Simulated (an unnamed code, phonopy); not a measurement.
## RbCl: B_T against temperature, fitted and tested on a withheld row

The database entry behind the starting cell differs from later determinations by our own check (about 0.5 % short), so it need not match the best structure at ambient conditions.

System: RbCl, 1 Rb and 1 Cl in the cell, space group Fm-3m. Cell as run: a = 4.509, b = 4.509, c = 4.509 Å, angles 60.0, 60.0, 60.0°, 2 atoms. From the study “Quasi-harmonic thermodynamics of RbCl (Fm-3m)”.

Method: DFT LDA, scalar-relativistic, plane waves, PAW (unnamed code).

Phonopy-qha, vinet fit of F(V) at each temperature.

Results; the value marked ? is withheld:

```
temperature (K)  B_T (GPa)
             75      20.77
            100      20.48
            125      20.18
            150      19.87
            175      19.55
            200      19.23
            225      18.91
            250      18.58
            275      18.24
            300      17.90
            325      17.56
            350      17.21
            375          ?
            400      16.51
            425      16.15
            450      15.78
            475      15.41
```

Q: Fit the rows given and predict the B_T at temperature = 375 K.

**Law.** Once most modes are excited, both the growth of the volume and the vibrations' own part of the curvature go almost in proportion to T, so B_T is close to a straight line. Only rows from 300 K up are used. In symbols, B_T = c0 + c1 τ, τ = T/100 K, with B_T in GPa.

**Fit.** Least squares on 7 rows: the means are 3.89286 for τ and 16.6457 for the value; the sums about the means are Sxx = 2.60714 and Sxy = -3.70571. So c1 = Sxy/Sxx = -1.4214 and c0 = 16.6457 − c1 × 3.89286 = 22.1789.

```
temperature (K)     τ  computed     fit  computed − fit
            300     3     17.90  17.915          -0.015
            325  3.25     17.56  17.559           0.001
            350   3.5     17.21  17.204           0.006
            400     4     16.51  16.493           0.017
            425  4.25     16.15  16.138           0.012
            450   4.5     15.78  15.783          -0.003
            475  4.75     15.41  15.427          -0.017
```

The modulus falls by 1.42 GPa for each 100 K, 7.9 % of its value at 300 K.

**Prediction.** At temperature = 375 K, τ = 3.75, so the law predicts 16.849 GPa. The computed value is 16.86 GPa, 0.011 above the prediction (0.1 % of it). The row lies between fitted rows, so this is an interpolation. The miss is about equal to the rms residual of the fit, 0.012.

Measured cost of this study's runs, whether or not they are used above (unnamed code, LDA, RbCl, 2 atoms), all on 8 threads of Arm Neoverse V2, shared host:

| run | k-mesh | cutoff | q-mesh | wall time |
| --- | --- | --- | --- | --- |
| SCF | 6×6×6 | 420 eV | – | 0.33 s |
| cell relaxation | 6×6×6 | 420 eV | – | 1.5 s |
| cell relaxation | 8×8×8 | 420 eV | – | 0.74 s |
| cell relaxation | 8×8×8 | 550 eV | – | 0.93 s |
| DFPT phonons and thermal expansion | 8×8×8 | 550 eV | 4×4×4 | 6.5 min |

[Logs are printed without paths, hosts, clocks, repeated set-up lines and the standing remarks that a program may print on its own settings, such as how far it seeks lower states.]

[Hosts, paths, dates, database ids (printed as entryN), source tags and the programs' standing remarks are cut or masked in the printed files.]

[A step with changed settings may run another functional than the one named; its input shows which.]

[Pressures of single members of a volume series are the stress at the run's cutoff; with an incomplete basis they can lie off −dE/dV of the same runs, and they are not shown converged.]
